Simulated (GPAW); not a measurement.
Two runs for the O K edge of atom 1 in Li2O (Fm-3m). Run A: GPAW, PBE, full core hole (charged cell), 24-atom cell with 6.5 Å between holes, 4×4×4 k points, dipole transitions, Gaussian full width 0.9 eV up to 4 eV, rising linearly to 3.5 eV at 25 eV. Run B has a fault in its input.

Energy from the lowest empty level; intensity scaled to a mean of 1 over the first 20 eV:

```csv
E (eV),A,B
-2.0,0.00,0.00
-1.5,0.00,0.00
-1.0,0.00,0.00
-0.5,0.00,0.00
0.0,0.03,0.00
0.5,0.17,0.00
1.0,0.56,0.00
1.5,1.30,0.00
2.0,2.18,0.00
2.5,2.43,0.00
3.0,1.91,0.19
3.5,1.21,2.77
4.0,0.37,7.34
4.5,0.11,3.58
5.0,0.23,0.32
5.5,0.69,0.01
6.0,1.39,0.00
6.5,2.09,0.04
7.0,3.04,0.38
7.5,3.81,1.73
8.0,3.32,4.09
8.5,2.17,5.00
9.0,1.26,3.24
9.5,0.71,1.36
10.0,0.42,0.72
10.5,0.24,0.54
11.0,0.15,0.33
11.5,0.15,0.25
12.0,0.20,0.45
12.5,0.28,0.84
13.0,0.35,1.19
13.5,0.41,1.23
14.0,0.43,0.93
14.5,0.43,0.53
15.0,0.41,0.25
15.5,0.41,0.12
16.0,0.47,0.09
16.5,0.60,0.12
17.0,0.76,0.21
17.5,0.91,0.32
18.0,0.98,0.41
18.5,0.97,0.44
19.0,0.94,0.38
19.5,0.93,0.29
20.0,1.00,0.22
20.5,1.12,0.21
21.0,1.23,0.30
21.5,1.27,0.48
22.0,1.20,0.72
22.5,1.04,0.97
23.0,0.85,1.16
23.5,0.67,1.23
24.0,0.54,1.16
24.5,0.46,0.99
25.0,0.41,0.81
25.5,0.40,0.71
26.0,0.39,0.73
26.5,0.40,0.88
27.0,0.42,1.12
27.5,0.45,1.36
28.0,0.48,1.53
28.5,0.51,1.55
29.0,0.54,1.40
29.5,0.57,1.14
30.0,0.59,0.83
```

What went wrong in run B?

The spectrum is summed over the zone centre alone. Against the first run the r.m.s. difference is 119 %. A shift of +1.2 eV leaves 78 %. Another feature, at 4.0 eV (7.34), becomes the highest below 16 eV; the one at 7.6 eV (3.82) is now at 8.4 eV (5.06). Other settings could leave a like mark; this is the one that was changed.

What the underlying runs cost (GPAW, PBE, Li2O, cutoff 500 eV), all on 4 MPI ranks of Arm Neoverse V2, shared host:

| run | atoms | k-mesh | spectrum's k-mesh | empty bands | core hole | wall time |
| --- | --- | --- | --- | --- | --- | --- |
| SCF | 3 | 9×9×9 | – | – | – | 3.2 s |
| core-level spectrum | 24 | 4×4×4 | 4×4×4 | 119 | FCH | 61 s |
| core-level spectrum (altered settings) | 24 | 4×4×4 | 1×1×1 | 119 | FCH | 26 s |

[Banner, clock and machine lines of the logs are left out without a mark of their own.]

[Logs are printed without paths, hosts, clocks, repeated set-up lines and the standing remarks that a program may print on its own settings, such as how far it seeks lower states.]

[Hosts, paths, dates, database ids (printed as entryN), source tags and the programs' standing remarks are cut or masked in the printed files.]

[Lists of maxima count a maximum above −3 eV only where it reaches 4 % of the highest in the window and stands out from its surroundings by 2 % of it (1.5 % where it reaches 55 %); shoulders and weaker maxima are passed over, and of the rest the first, up to two pre-edge ones and the few strongest are named.]
